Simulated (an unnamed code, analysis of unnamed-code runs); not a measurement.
# Ag_Zn (0) in a 64-atom cell of ZnS (F-43m), part 2 of 2

Aim: the structure, spin and electronic states of Ag_Zn in ZnS (F-43m) with charge 0. The model is a cell of 64 host atoms with 1 Zn taken out and 1 Ag put in.

unnamed code; plane-wave PAW DFT, r2SCAN; relaxation and single points of a defect supercell.

So far: The structure; Relaxation, r2SCAN.

In doubt: warnings of the run leave room for a lower electronic state (step 2), so energies may not be the lowest and differences between runs may mislead.

**2. Relaxation, r2SCAN (continued)**

Level of this step: plane-wave PAW DFT, r2SCAN; relaxation of all atoms of a defect supercell (unnamed code).

The steps of the relaxation:

```csv
step,energy less that of the first step (eV),largest force component (eV/Å)
1,0.0000,1.4283
2,-0.9756,0.5342
3,-1.1780,0.3862
4,-1.2317,0.0701
5,-1.2331,0.0748
6,-1.2375,0.0107
7,-1.2376,0.0035
```

The atoms that moved most (Å, from the sites as typed, ahead of the random displacement, the mean shift of all atoms taken out):

```csv
atom,dx,dy,dz,length
S53,0.047,-0.100,-0.100,0.149
S46,0.047,0.100,0.100,0.149
S31,-0.046,0.099,-0.099,0.148
S8,-0.046,-0.099,0.099,0.147
Zn42,-0.003,0.040,0.040,0.056
Zn50,-0.003,-0.040,-0.040,0.056
Zn58,0.002,0.040,-0.039,0.056
Zn34,0.002,-0.040,0.039,0.056
```

The largest force component ends at 0.0035 eV/Å, within the tolerance of 0.01 eV/Å. The energy fell by 1.24 eV, counted from the randomly displaced start.

Neighbours of Ag57 at the end:

```csv
atom,distance (Å)
S53,2.475
S46,2.475
S31,2.476
S8,2.477
Zn60,3.808
Zn44,3.808
Zn51,3.808
Zn59,3.808
Zn28,3.811
Zn27,3.811
Zn12,3.811
Zn19,3.812
Zn58,3.866
Zn34,3.866
Zn50,3.866
Zn42,3.867
```

**3. Levels and charges at this geometry**

Defect states can disperse in a cell of this size, so the energy is taken again at a 2×2×2 shifted mesh, on the relaxed structure. This run also reports how far each state near the gap is spread, and the spin density at the nuclei.

The sampling is now a 2×2×2 shifted mesh.

Input file q0_M1.point/input.yaml:

```yaml
crystal:
  checkpoint: "../q0_M1.relax_smeared.run"
  host: checkpoint
basis:
  ecutwfc: 500
  xc_grid: 2
hamiltonian:
  xc: r2scan
kpoints:
  mp_grid: { grid: [2, 2, 2], shift: [0.5, 0.5, 0.5] }
magnetization:
  spin_polarized: true
  initial_magnetization: 1
  spin_locking: { lock_magnetization: hard }
scf:
  occupations: { method: fermi_dirac, width: 0.01 }
  max_iter: 60
output:
  forces: true
  eigenvalues: true
  charged_corrections:
    epsilon: 6.09
    static_epsilon: 8.64
    defect_position: [0.5, 0.5, 0.5]
  eigenstates: { localisation: true }
  populations: true
  efg: {}
  band_densities: [{ bands: [v1, v1] }, { bands: [c1, c1] }]
  write_density: true
  write_potential: true
  volumetric_format: npy
  elf: true
checkpoint:
  read: "../q0_M1.relax_smeared.run"
  write: "../q0_M1.point.run"
  compress: false
  write_wavefunctions: false
  write_every: 100000
```

Launch:

```
dft run input.yaml --threads 4 --pin off --max-ram 14131MiB --backend cpu --events-out ev --progress --plain --runs-dir out
```

Numbers of over 12 decimals in the logs are rounded to 6 here.

What it wrote:

```text
[...]
crystal.checkpoint: the structure is that of <dir>, a `relax` run, at its step 7: its result, under r2scan at a charge of 0 e; 64 atoms read, 0 with a starting moment; crystal.structure_sha256 for this input is
Ag: output.efg is read without spin–orbit coupling, which moves field gradients at and beside such atoms by some per cent and up to a factor of two; PAW files take it under magnetization.noncollinear and magnetization.spin_orbit
[...]
Crystal: 64 atoms, lattice volume = 1251.736 Å³
Basis set: ecut = 500 eV, 31799 PW (Γ), exchange–correlation on 160×160×160 points (8 copies of the dense FFT grid, shifted against one another)
Bands: 356, of which v1, the nominal top of the filled ones, is band 292 counted from 1 (291 counted from 0)
Symmetry: 1 space group operations
[...]
k-points: 4 of 8 (time reversal used)
[...]
Stability of the state it starts from, as read at its close in the collinear treatment: not read, because the mixer in use, unlike msr1, does not test its closes by its own steps (another_mixer); its run was given moments
Starting moments: Σ|m| = 1 μB on 64 of 64 sites; this step starts from the density that it was given
[...]
SCF iter  14: F=-139745.880140 eV  HF=-139745.880140 eV  |F-HF|=2.44e-9  |Δ(HF+E_count)|=   1.92e-9  Δρ=4.57e-7 (↑3.03e-7 ↓4.57e-7)  dr2=7.00e-9  dr2_τ=4.93e-11  dr2_m=3.25e-10  M=1.000 μB ∫|m|=1.102 μB  ethr=3.95e-12  ⟨swp⟩=6.9  Hψ=14803  notcnv=0
SCF 1 converged in 14 iterations: F = -139745.880140 eV  dr2 = 7.00e-9
[...]
this state was not tested for a lower state beside it, because the mixer in use, unlike msr1, does not test its closes by its own steps (another_mixer; see scf.mixing.algorithm and scf.lower_state_search)
SCF converged after 14 iterations
Magnetization: 1.0000 μB (292.0000 up, 291.0000 down)
Absolute magnetization: 1.1059 μB (∫|ρ↑−ρ↓|, with the PAW one-centre terms)
[...]
Per-site moments (μB) at R_I (Å): [(0.000951667, 0.961976), (0.00106578, 0.961828), (0.000901578, 0.960887), [... 61 left out ...]
Free energy (F): -139745.880140 eV
[...]
Internal energy: -139745.876463 eV  (E = F + TS)
E sigma→0 (E₀):  -139745.878302 eV
Entropy (-TS):   -0.003677 eV (-0.057 meV/atom)
Fermi energy:    5.862050 (↑ 7.492051, ↓ 5.862049) eV
[...]
--- Forces (eV/Å), atoms counted from 1 ---
  atom   1  Zn    -0.00001140    -0.00008431    -0.00013486
  atom   2  Zn     0.00068829    -0.00390361     0.00356449
  [... 5 atoms left out ...]
  atom   8  S     -0.00219073     0.04519343    -0.04394201
  [... 3 atoms left out ...]
  atom  12  Zn    -0.02111525     0.01102831     0.01427651
  [... 6 atoms left out ...]
  atom  19  Zn    -0.02104077    -0.01478660    -0.01410495
  [... 8 atoms left out ...]
  atom  28  Zn    -0.02063341    -0.01223040    -0.01492131
  [... 2 atoms left out ...]
  atom  31  S     -0.00345726    -0.04313281     0.04534034
  [... 14 atoms left out ...]
  atom  46  S      0.00331375    -0.04352062    -0.04295030
  [... 4 atoms left out ...]
  atom  51  Zn     0.02052562    -0.01411371     0.01129488
  [... 1 atom left out ...]
  atom  53  S      0.00273719     0.04283401     0.04373232
  [... 3 atoms left out ...]
  atom  57  Ag    -0.00307316    -0.00066160     0.00064398
  [... 2 atoms left out ...]
  atom  60  Zn     0.02064590     0.01046752    -0.01454797
  [... 4 atoms left out ...]
  max |Σ_I F_I| component: 4.74e-3 eV/Å
--- PAW observables at the nuclei: V_zz in 10²¹ V/m², potentials from the cell's mean, atoms counted from 1 ---
  [... 14 lines on atoms farther from the defect left out ...]
  atom   8  S  V_zz =    -1.995634   η = 0.8748   by run symmetry: allowed
            electrostatic potential = -1632.805860 V   contact ρ = 19735.522853 e/Å³   contact ρ_s (e/Å³): all electrons +0.256624, valence +0.239540
  [... 6 lines on atoms farther from the defect left out ...]
  atom  12  Zn V_zz =    -0.986779   η = 0.3897   by run symmetry: allowed
[...]
atom  19  Zn V_zz =    -0.993099   η = 0.3564   by run symmetry: allowed
[...]
atom  28  Zn V_zz =    -0.989649   η = 0.3760   by run symmetry: allowed
[...]
atom  31  S  V_zz =    -1.989566   η = 0.8830   by run symmetry: allowed
[...]
atom  46  S  V_zz =    -1.998549   η = 0.8726   by run symmetry: allowed
[...]
atom  51  Zn V_zz =    -0.983064   η = 0.3891   by run symmetry: allowed
[...]
atom  53  S  V_zz =    -1.987698   η = 0.8855   by run symmetry: allowed
[...]
atom  57  Ag V_zz =    -2.391428   η = 0.0385   by run symmetry: allowed
[...]
atom  60  Zn V_zz =    -0.985027   η = 0.3963   by run symmetry: allowed
[...]
--- Band table (eV; the first three rows and the last of 8) ---
[...]
[... further k-points left out ...]
--- Löwdin populations: 64 sites ---
  site symbol       q [e]    m [muB]
     0     Zn     10.6913     0.0003
     1     Zn     10.6910     0.0002
  [... 5 atoms left out ...]
     7      S      7.0281     0.1234
  [... 3 atoms left out ...]
    11     Zn     10.6883     0.0013
  [... 6 atoms left out ...]
    18     Zn     10.6883     0.0013
  [... 8 atoms left out ...]
    27     Zn     10.6883     0.0013
  [... 2 atoms left out ...]
    30      S      7.0278     0.1239
  [... 14 atoms left out ...]
    45      S      7.0280     0.1233
  [... 4 atoms left out ...]
    50     Zn     10.6883     0.0013
  [... 1 atom left out ...]
    52      S      7.0275     0.1242
  [... 3 atoms left out ...]
    56     Ag     18.3489     0.1390
  [... 2 atoms left out ...]
    59     Zn     10.6883     0.0013
  [... 4 atoms left out ...]
  spilling = 0.010404 (of n_electrons = 583.000000)
--- Band densities, each state counted as filled ---
  window                                       electrons  max residual (eV)  cut levels
  bands: [v1, v1]                    1.000000 + 1.000000             2.4e-8           0
  bands: [c1, c1]                    1.000000 + 1.000000             5.1e-5           0
```

Elapsed: 16 min, on 4 threads of Arm Neoverse V1, shared host; peak memory 11 GiB.

Reading the cycles: dr2 is the Hartree energy of the density residual (eV), the measure of convergence; HF is the Harris–Foulkes estimate of the energy, which meets the free energy F at convergence.

Under r2SCAN at a 2×2×2 shifted mesh the largest force component on this structure is 0.05 eV/Å.

From eigenstates.tsv, first k-point; energies on the run's zero. The participation number counts the atoms that a state is spread over, of 64; bands count from 0.

```csv
spin,band,energy (eV),occupation,participation,largest share on,share
down,285,5.099,1.00,36.5,S39,0.08
down,286,5.178,1.00,43.7,S45,0.03
down,287,5.405,1.00,38.2,Ag57,0.05
down,288,5.414,1.00,37.5,S31,0.06
down,289,5.562,1.00,6.9,S8,0.28
down,290,5.831,0.95,13.5,Ag57,0.15
down,291,5.893,0.04,11.7,Ag57,0.18
down,292,9.247,0.00,62.1,Zn25,0.02
down,293,9.669,0.00,59.0,Zn2,0.02
down,294,9.881,0.00,59.8,Zn36,0.02
down,295,9.882,0.00,59.5,Zn58,0.03
up,286,5.160,1.00,43.8,S45,0.03
up,287,5.361,1.00,35.2,Ag57,0.07
up,288,5.362,1.00,32.7,S31,0.08
up,289,5.406,1.00,7.7,S8,0.26
up,290,5.735,1.00,18.1,S31,0.15
up,291,5.747,1.00,18.4,Ag57,0.12
up,292,9.235,0.00,62.2,Zn25,0.02
up,293,9.663,0.00,59.3,Zn2,0.02
up,294,9.875,0.00,59.5,Zn2,0.03
up,295,9.877,0.00,59.9,Zn35,0.02
up,296,9.892,0.00,57.6,Zn33,0.03
```

Under r2SCAN at the first k-point of a 2×2×2 shifted mesh, the highest filled state is spin down, spread over 14 of 64 atoms, and the lowest empty one, 0.06 eV above it, is spin down, spread over 12 of 64 atoms.

Löwdin populations of the atoms near the centre, and their excess over far atoms of the same element, which can also hold differences between inequivalent host sites (the log counts sites from 0):

```csv
atom,distance from the centre (Å),electrons,excess
Ag57,0.01,18.349,-
S53,2.47,7.028,-0.082
S8,2.47,7.028,-0.081
S31,2.48,7.028,-0.082
S46,2.48,7.028,-0.081
Zn19,3.81,10.688,-0.002
Zn51,3.81,10.688,-0.002
Zn28,3.81,10.688,-0.002
```

The largest moments in the atoms' spheres: Ag57 0.15, S53 0.07, S31 0.07, S8 0.07, S46 0.07, S55 0.02 μB.

Contact couplings A = (2/3) μ0 ge μB gN μN ρs / (2S h), for each element's most abundant magnetic isotope:

```csv
atom,isotope,distance from the centre (Å),contact spin density (e/Å³),A (MHz)
Ag57,107Ag,0.01,-1.24,33.5
S53,33S,2.47,0.258,13.1
S31,33S,2.48,0.258,13.1
S8,33S,2.47,0.257,13.1
S46,33S,2.48,0.256,13.0
Zn51,67Zn,3.81,-0.129,-5.4
Zn60,67Zn,3.81,-0.129,-5.4
Zn27,67Zn,3.81,-0.129,-5.3
Zn28,67Zn,3.81,-0.129,-5.3
Zn19,67Zn,3.81,-0.128,-5.3
```

Spin density in the ac plane at fractional y = 0.500, through the centre, with atoms of Zn and Ag within 0.45 Å of it.

Ten even steps from '_' (0.00 e/Å³) to '@' (0.13 e/Å³), each cell a mean:
```
____________________________________________________________
____________________________________________________________
____________________________________________________________
____________________________________________________________
____________________________________________________________
______________..____________________________..______________
____________________________________________________________
____________________________________________________________
____________________________________________________________
____________________________________________________________
____________________________..::____________________________
____________________________++@@::__________________________
____________________________==##..__________________________
____________________________________________________________
____________________________________________________________
____________________________________________________________
____________________________________________________________
______________..____________________________..______________
____________________________________________________________
____________________________________________________________
____________________________________________________________
____________________________________________________________
____________________________________________________________
..__________________________________________________________
```
Columns run along a (10.8 Å), rows up along c (10.8 Å). Atoms in or near the plane, at fractional coordinates: Zn at (0.00, 0.00), Zn at (0.25, 0.25), Zn at (0.00, 0.50), Zn at (0.25, 0.75), Zn at (0.50, 0.00), Zn at (0.75, 0.25), Ag at (0.50, 0.50), Zn at (0.75, 0.75).

ELF in the ac plane at fractional y = 0.500, through the centre, with atoms of Zn and Ag within 0.45 Å of it. It is the smooth field of the valence electrons, not physical close to the nuclei.

Ten even steps from '0' (0.00) to '9' (0.80), each cell a mean:
```
001211000012210001211000012210
112443100244321112443100244321
124665211366531124665211366631
024663211246531024653211256531
002332101123210001322101123210
000111000111000000111000111000
000121000111100000121000122100
013442111234310012332111234420
124665211245321112453211367631
123564200233223322233101356521
012332000011246753111000123211
001110000001368975210000001110
001221000011258874210000012210
112453100122234542222000244321
124675211244212212343211367631
024664211245321112453211256531
001332101122210001222101123210
000111000111000000111000111000
001121000122100000121000112100
013442111234420013442111234420
124664211356631124664211367631
123564201356521123564201356521
012332000123211012232000123211
001110000001110001110000001110
```
Columns run along a (10.8 Å), rows up along c (10.8 Å). Atoms in or near the plane, at fractional coordinates: Zn at (0.00, 0.00), Zn at (0.25, 0.25), Zn at (0.00, 0.50), Zn at (0.25, 0.75), Zn at (0.50, 0.00), Zn at (0.75, 0.25), Ag at (0.50, 0.50), Zn at (0.75, 0.75).

Electrostatic potential energy in the ac plane at fractional y = 0.500, through the centre, with atoms of Zn and Ag within 0.45 Å of it. With pseudopotentials it is smooth inside the atoms' cores, unlike the true potential.

Ten even steps from '0' (-33 eV) to '9' (11 eV), each cell a mean:
```
015899999999730015899999999730
468999999999875468999999999875
899999999999998899999999999998
999999877899999999999877899999
999997312489999999997312589999
999985100279999999984100279999
999996100379999999995100389999
999998645799999999998645789999
999999999999999999999999999999
789999999999987778999999999987
137999999999852136999999999852
004899999999720014899999999720
015899999999730015899999999730
468999999999874458999999999875
899999999999998899999999999998
999999877899999999999878899999
999997322589999999997312589999
999985100279999999984100279999
999995100379999999985100379999
999998644789999999998544789999
999999989999999999999989999999
789999999999987789999999999987
137999999999852137999999999852
004899999999720004899999999720
```
Columns run along a (10.8 Å; values clipped at the 3rd and 97th percentile), rows up along c (10.8 Å). Atoms in or near the plane, at fractional coordinates: Zn at (0.00, 0.00), Zn at (0.25, 0.25), Zn at (0.00, 0.50), Zn at (0.25, 0.75), Zn at (0.50, 0.00), Zn at (0.75, 0.25), Ag at (0.50, 0.50), Zn at (0.75, 0.75).

From the caveats of place-levels on the r2SCAN run of this state at a 2×2×2 shifted mesh, each cut to its opening words:

- charge 0 (1 μB): flagged: stability check not made

**4. Summary of results**

```
charge                                                                 : 0
total moment                                                           : 1.00 μB, locked in the input
energy gained in the first finished relaxation of this state as set up : 1.24 eV, from the randomly displaced start
largest displacement from the ideal sites                              : 0.15 Å
neighbours of Ag57                                                     : S 2.47, S 2.47, S 2.48, S 2.48, Zn 3.81, Zn 3.81, Zn 3.81, Zn 3.81, Zn 3.81, Zn 3.81, Zn 3.81, Zn 3.81, Zn 3.87, Zn 3.87 Å
move of Ag57 off its site                                              : 0.00 Å
highest filled state at the first k-point                              : spin down, spread over 14 of 64 atoms
lowest empty state at the first k-point                                : 0.06 eV above it, spin down, spread over 12 of 64 atoms
largest moment in an atom's sphere                                     : 0.15 μB on Ag57
largest contact hyperfine coupling                                     : 34 MHz (107Ag, Ag57)
```

**Reading.** At charge 0 the cell relaxes by 1.24 eV from its start (a figure that depends in part on that start) in its first finished relaxation; after the last one (r2SCAN) atoms stand up to 0.15 Å from the ideal sites; at the first k-point the highest filled state is spread over 14 of 64 atoms and the lowest empty one lies 0.06 eV above it. place-levels (r2SCAN) holds charge 0 at 1 μB, and puts (0/−1) at 0.43 eV above the valence top, with a gap of 2.70 eV. The energy fell by 1.238 eV from the randomly displaced start; against the sites as typed, S53 ends farthest off, by 0.15 Å, once the mean shift is taken out. Limits: r2SCAN makes the gap too small and tends to spread out bound carriers; spin–orbit coupling, which can matter with heavy atoms, is left out.

[Logs are printed without paths, hosts, clocks, repeated set-up lines and the standing remarks that a program may print on its own settings, such as how far it seeks lower states.]

[Hosts, paths, dates, database ids (printed as entryN), source tags and the programs' standing remarks are cut or masked in the printed files.]

[A defect's name tells the site on which it was built; relaxed atoms can leave that site.]

[For some hosts the program warned that the k-mesh of the response run may be too coarse for force constants and the static dielectric constant; such warnings are not shown here.]
